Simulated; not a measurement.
# O_i (8-fold void) in MgO (Fm-3m), charge +1, part 2 of 2

Wanted: the geometry of O_i (8-fold void) at charge +1 in MgO (Fm-3m), and the states that it brings. We take a cell of 54 host atoms with 1 O put in.

Plane-wave PAW DFT, r2SCAN; relaxation and single points of a defect supercell at fixed charge in a uniform background.

So far: The structure; Relaxation, r2SCAN.

## 2. Relaxation, r2SCAN (continued)

Level of this step: plane-wave PAW DFT, r2SCAN; relaxation of all atoms of a defect supercell at fixed charge in a uniform background; PAW set soft_1.

The steps of the relaxation:

```csv
step,energy less that of the first step (eV),largest force component (eV/Å)
1,0.0000,3.7268
2,-2.8812,2.3108
3,-4.6160,1.2505
4,-5.0927,1.4783
5,-5.4534,1.8771
6,-5.9215,1.7115
7,-6.2461,1.4914
8,-6.8057,0.4890
9,-6.9889,0.3262
10,-6.8544,1.2259
11,-6.9964,0.1725
12,-7.0046,0.0607
13,-7.0054,0.0251
14,-7.0056,0.0067
```

Relaxation step 10 was tried and not accepted.

The atoms that moved most (Å, from the sites as typed, ahead of the random displacement, the mean shift of all atoms taken out):

```csv
atom,dx,dy,dz,length
O55,-0.642,0.575,0.721,1.124
O24,-0.372,0.439,0.292,0.646
Mg29,0.007,-0.220,0.009,0.221
Mg25,0.190,-0.014,-0.038,0.195
Mg37,0.032,0.182,-0.048,0.191
Mg19,0.046,-0.004,-0.157,0.163
Mg41,-0.152,-0.024,0.000,0.154
Mg47,-0.007,-0.034,0.118,0.123
```

The largest force component ends at 0.0067 eV/Å, within the tolerance of 0.02 eV/Å. The energy fell by 7.01 eV, counted from the randomly displaced start.

Neighbours of O55 at the end:

```csv
atom,distance (Å)
O24,1.356
Mg29,1.921
Mg25,1.962
Mg19,2.020
O12,2.441
O6,2.504
O2,2.572
Mg47,2.624
```

Among the atoms that came to bonding distance: O24–O55 1.36 Å (from 1.82).

## 3. Single point

Defect states can disperse in a cell of this size, so the energy is taken again at a 2×2×2 shifted mesh, on the relaxed structure. This run also reports how far each state near the gap is spread, and the spin density at the nuclei.

The sampling is now a 2×2×2 shifted mesh.

Contents of qp1_M1.point/input.yaml:

```yaml
crystal:
  checkpoint: "../qp1_M1.relax.run"
  host: checkpoint
total_charge: 1
basis:
  ecutwfc: 500
  xc_grid: 2
hamiltonian:
  xc: r2scan
  pseudopotentials: { kind: paw, paw: { folder: soft_1 } }
kpoints:
  mp_grid: { grid: [2, 2, 2], shift: [0.5, 0.5, 0.5] }
magnetization:
  spin_polarized: true
  initial_magnetization: 1
  spin_locking: { lock_magnetization: hard }
scf:
  occupations: { method: fermi_dirac, width: 0.01 }
  max_iter: 80
output:
  forces: true
  eigenvalues: true
  charged_corrections:
    epsilon: 3.24
    static_epsilon: 10.37
    defect_position: [0.25, 0.25, 0.916667]
  eigenstates: { localisation: true }
  populations: true
  efg: {}
checkpoint:
  read: "../qp1_M1.relax.run"
  write: "../qp1_M1.point.run"
  compress: false
  write_wavefunctions: false
  write_every: 100000
```

On the command line:

```console
$ dft run input.yaml --threads 4 --pin off --max-ram 15073MiB --backend cpu --events-out ev --progress --plain --runs-dir out
```

Numbers of over 12 decimals in the logs are rounded to 6 here.

The log of the run:

```text
[...]
crystal.checkpoint: the structure is that of <dir>, a `relax` run, at its step 14: its result, under r2scan at a charge of 1 e; 55 atoms read, 0 with a starting moment; crystal.structure_sha256 for this input is
[...]
Crystal: 55 atoms, lattice volume = 502.776 Å³
Basis set: ecut = 500 eV, 12675 PW (Γ), exchange–correlation on 144×144×144 points (8 copies of the dense FFT grid, shifted against one another)
Bands: 274, of which v1, the nominal top of the filled ones, is band 219 counted from 1 (218 counted from 0)
Symmetry: 1 space group operations
[...]
k-points: 4 of 8 (time reversal used)
[...]
Stability of the state it starts from, as read at its close in the collinear treatment: not read, because the mixer in use, unlike msr1, does not test its closes by its own steps (another_mixer); its run was given moments
Starting moments: Σ|m| = 1 μB on 55 of 55 sites; this step starts from the density that it was given
[...]
SCF iter  11: F=-68026.137135 eV  HF=-68026.137135 eV  |F-HF|=2.75e-8  |Δ(HF+E_count)|=   1.43e-7  Δρ=3.29e-6 (↑3.25e-6 ↓3.29e-6)  dr2=9.48e-8  dr2_τ=1.65e-9  dr2_m=8.48e-10  M=1.000 μB ∫|m|=1.119 μB  ethr=2.29e-11  ⟨swp⟩=7.2  Hψ=7955  notcnv=0
SCF 1 converged in 11 iterations: F = -68026.137135 eV  dr2 = 9.48e-8
[...]
this state was not tested for a lower state beside it, because the mixer in use, unlike msr1, does not test its closes by its own steps (another_mixer; see scf.mixing.algorithm and scf.lower_state_search)
SCF converged after 11 iterations
Magnetization: 1.0000 μB (219.0000 up, 218.0000 down)
Absolute magnetization: 1.1168 μB (∫|ρ↑−ρ↓|, with the PAW one-centre terms)
[...]
Per-site moments (μB) at R_I (Å): [(0.000389712, 0.859038), (0.011108, 0.849169), (-2.959398526955809e-6, 0.849169), [... 52 left out ...]
Free energy (F): -68026.137135 eV
[...]
Internal energy: -68026.137130 eV  (E = F + TS)
E sigma→0 (E₀):  -68026.137132 eV
Entropy (-TS):   -0.000005 eV (-0.000 meV/atom)
Fermi energy:    8.012089 (↑ 10.930912, ↓ 8.012089) eV
[...]
--- Forces (eV/Å), atoms counted from 1 ---
  atom   1  Mg     0.00736876    -0.10366548     0.10766538
  atom   2  O      0.00709361     0.00714784     0.01376155
  [... 3 atoms left out ...]
  atom   6  O      0.02217944    -0.00841061    -0.00764829
  atom   7  Mg    -0.10441686    -0.03549664    -0.12444635
  [... 4 atoms left out ...]
  atom  12  O      0.07417379    -0.05547302     0.02924293
  [... 6 atoms left out ...]
  atom  19  Mg    -0.04875494    -0.11704407    -0.00188059
  [... 4 atoms left out ...]
  atom  24  O      0.00134405    -0.02281992    -0.00001692
  atom  25  Mg    -0.03341916     0.11486149     0.02735017
  [... 3 atoms left out ...]
  atom  29  Mg    -0.12906945     0.01799350    -0.11737715
  atom  30  O      0.01893098    -0.04315428    -0.00733931
  [... 24 atoms left out ...]
  atom  55  O     -0.00217231     0.01832812     0.00216926
  max |Σ_I F_I| component: 2.51e-2 eV/Å
--- PAW observables at the nuclei: V_zz in 10²¹ V/m², potentials from the cell's mean, atoms counted from 1 ---
  [... 2 lines on atoms farther from the defect left out ...]
  atom   2  O  V_zz =    -1.642310   η = 0.3603   by run symmetry: allowed
            electrostatic potential = -624.615012 V   contact ρ = 2153.378710 e/Å³   contact ρ_s (e/Å³): all electrons -0.000728, valence +0.019378
  [... 6 lines on atoms farther from the defect left out ...]
  atom   6  O  V_zz =    +2.294210   η = 0.4387   by run symmetry: allowed
[...]
atom   7  Mg V_zz =    +0.132944   η = 0.0482   by run symmetry: allowed
[...]
atom  12  O  V_zz =    -0.989202   η = 0.9519   by run symmetry: allowed
[...]
atom  19  Mg V_zz =    -0.760899   η = 0.3754   by run symmetry: allowed
[...]
atom  24  O  V_zz =   +25.523792   η = 0.6245   by run symmetry: allowed
[...]
atom  25  Mg V_zz =    -1.408292   η = 0.1796   by run symmetry: allowed
[...]
atom  29  Mg V_zz =    -2.080004   η = 0.0250   by run symmetry: allowed
[...]
atom  30  O  V_zz =    -0.614304   η = 0.4327   by run symmetry: allowed
[...]
atom  55  O  V_zz =   +25.526151   η = 0.6242   by run symmetry: allowed
[...]
--- Charged-cell corrections in eV (Makov–Payne, q = +1.000 e, ε = 3.240 of the electrons, 10.370 with the ions) ---
[...]
E_corr1          = +0.807157  (monopole, q²α_M/2εL)
  F Makov-Payne    = n/a  (the rows are of the electrons' constant alone; dft place-levels tells what screens the charge)
[...]
--- Band table (eV; the first three rows and the last of 8) ---
[...]
[... further k-points left out ...]
--- Löwdin populations: 55 sites ---
  site symbol       q [e]    m [muB]
     0     Mg      8.4309    -0.0018
     1      O      7.4150     0.0126
  [... 3 atoms left out ...]
     5      O      7.3408     0.1322
     6     Mg      8.4324    -0.0012
  [... 4 atoms left out ...]
    11      O      7.3647     0.0925
  [... 6 atoms left out ...]
    18     Mg      8.4193    -0.0025
  [... 4 atoms left out ...]
    23      O      6.5686     0.2671
    24     Mg      8.4202    -0.0016
  [... 3 atoms left out ...]
    28     Mg      8.4191    -0.0025
    29      O      7.4130     0.0024
  [... 24 atoms left out ...]
    54      O      6.5687     0.2669
  spilling = 0.008285 (of n_electrons = 437.000000)
```

Elapsed: 2.7 min, on 4 threads of Arm Neoverse V1, shared host; peak memory 3.9 GiB.

Under r2SCAN at a 2×2×2 shifted mesh the largest force component on this structure is 0.13 eV/Å, so it isn't at rest in these settings.

States next to the filling edge at the first k-point, on the run's own zero (eigenstates.tsv). The participation number counts the atoms that a state is spread over, of 55; bands count from 0.

```csv
spin,band,energy (eV),occupation,participation,largest share on,share
down,212,7.401,1.00,22.6,O2,0.08
down,213,7.480,1.00,27.4,O2,0.07
down,214,7.513,1.00,26.2,O2,0.06
down,215,7.571,1.00,17.3,O24,0.11
down,216,7.780,1.00,29.2,O48,0.05
down,217,7.787,1.00,27.7,O38,0.05
down,218,8.108,0.00,5.9,O24,0.24
down,219,14.085,0.00,54.0,O26,0.02
down,220,14.962,0.00,3.1,O24,0.40
down,221,15.986,0.00,53.2,O28,0.02
down,222,16.557,0.00,46.9,O24,0.04
up,213,7.391,1.00,20.4,O40,0.09
up,214,7.401,1.00,24.1,O42,0.07
up,215,7.492,1.00,27.3,O40,0.06
up,216,7.498,1.00,25.3,O44,0.06
up,217,7.749,1.00,27.6,O38,0.05
up,218,7.762,1.00,27.9,O38,0.05
up,219,14.067,0.00,54.2,O30,0.02
up,220,14.632,0.00,3.0,O24,0.41
up,221,15.968,0.00,53.2,O28,0.02
up,222,16.534,0.00,46.6,O24,0.04
up,223,16.635,0.00,50.1,O50,0.03
```

Under r2SCAN at the first k-point of a 2×2×2 shifted mesh, the highest filled state is spin down, spread over 28 of 55 atoms, and the lowest empty one, 0.32 eV above it, is spin down, spread over 6 of 55 atoms.

Valence electrons by atom (Löwdin), nearest atoms first, with the excess over far atoms of the same element, which can also hold differences between inequivalent host sites (the log counts sites from 0):

```csv
atom,distance from the centre (Å),electrons,excess
O55,1.11,6.569,-0.841
O6,1.86,7.341,-0.069
O12,1.87,7.365,-0.045
Mg7,1.88,8.432,0.002
O2,1.89,7.415,0.005
Mg19,1.89,8.419,-0.011
Mg25,1.91,8.420,-0.010
Mg29,1.95,8.419,-0.011
```

The largest moments in the atoms' spheres: O24 0.18, O55 0.18, O42 0.12, O6 0.12, O54 0.08, O12 0.08 μB.

Contact couplings A = (2/3) μ0 ge μB gN μN ρs / (2S h), for each element's most abundant magnetic isotope:

```csv
atom,isotope,distance from the centre (Å),contact spin density (e/Å³),A (MHz)
O55,17O,1.11,0.294,-26.4
O24,17O,2.45,0.294,-26.4
O42,17O,4.57,0.167,-15.0
O6,17O,1.86,0.167,-15.0
O54,17O,4.57,0.139,-12.5
O12,17O,1.87,0.139,-12.5
Mg37,25Mg,3.63,-0.0476,1.9
Mg29,25Mg,1.95,-0.0475,1.9
O30,17O,3.44,-0.0115,1.0
O36,17O,3.44,-0.0115,1.0
```

From the caveats of place-levels on the r2SCAN run of this state at a 2×2×2 shifted mesh, each cut to its opening words:

- charge +1 (1 μB): it parts from the run at its places by a charge that spreads by about 2 Å along one vector (1.3 Å or more is wide), by its potential at epsilon 3.24, taken for [...]
- charge +1 (1 μB): the host's ions (past the first shell or, of a walk that freed a part, those that it held) aren't shown at rest: they stand up to 0.199 Å off their sites, 1.18 [...]
- charge +1 (1 μB): its displacements don't fall off away from the defect: farther atoms stand 0.021 Å off the host's places
- charge +1 (1 μB): flagged: stability check not made

## 4. Summary of results

```yaml
charge: +1
total_moment: 1.00 μB, locked in the input
energy_gained_in_the_first_finished_relaxation_of_this_state_as_set_up: 7.01 eV, from the start as set up
largest_displacement_from_the_places_given_at_the_start: 1.12 Å
neighbours_of_o55: O 1.36, Mg 1.92, Mg 1.96, Mg 2.02, O 2.44, O 2.50 Å
highest_filled_state_at_the_first_k_point: spin down, spread over 28 of 55 atoms
lowest_empty_state_at_the_first_k_point: 0.32 eV above it, spin down, spread over 6 of 55 atoms
largest_moment_in_an_atom_s_sphere: 0.18 μB on O24; 1 other comes within a tenth of that
```

**Reading.** At charge +1 the cell relaxes by 7.01 eV from its start (a figure that depends in part on that start) in its first finished relaxation; after the last one (r2SCAN) atoms stand up to 1.12 Å from the places given at the start; at the first k-point the highest filled state is spread over 28 of 55 atoms and the lowest empty one lies 0.32 eV above it. place-levels (r2SCAN) holds charge +1 at 1 μB, and puts (+1/0) at 0.17 eV above the valence top, with a gap of 5.68 eV. The energy fell by 7.006 eV from the randomly displaced start; against the sites as typed, O55 ends farthest off, by 1.12 Å, once the mean shift is taken out. O55 ends 1.11 Å from where it was put, so the defect's name tells the start alone. Against a neutral run at the same places, place-levels reads the difference in charge as wide (2.02 Å where it is widest against the cell, wide from 1.26 Å); the carrier so read can be that of either run. Keep in mind: the images are only 8.9 Å apart; r2SCAN makes the gap too small and tends to spread out bound carriers; force components of up to 0.13 eV/Å remain in a run at the final settings.

[Logs are printed without paths, hosts, clocks, repeated set-up lines and the standing remarks that a program may print on its own settings, such as how far it seeks lower states.]

[Hosts, paths, dates, database ids (printed as entryN), source tags and the programs' standing remarks are cut or masked in the printed files.]

[A defect's name tells the site on which it was built; relaxed atoms can leave that site.]

[For some hosts the program warned that the k-mesh of the response run may be too coarse for force constants and the static dielectric constant; such warnings are not shown here.]
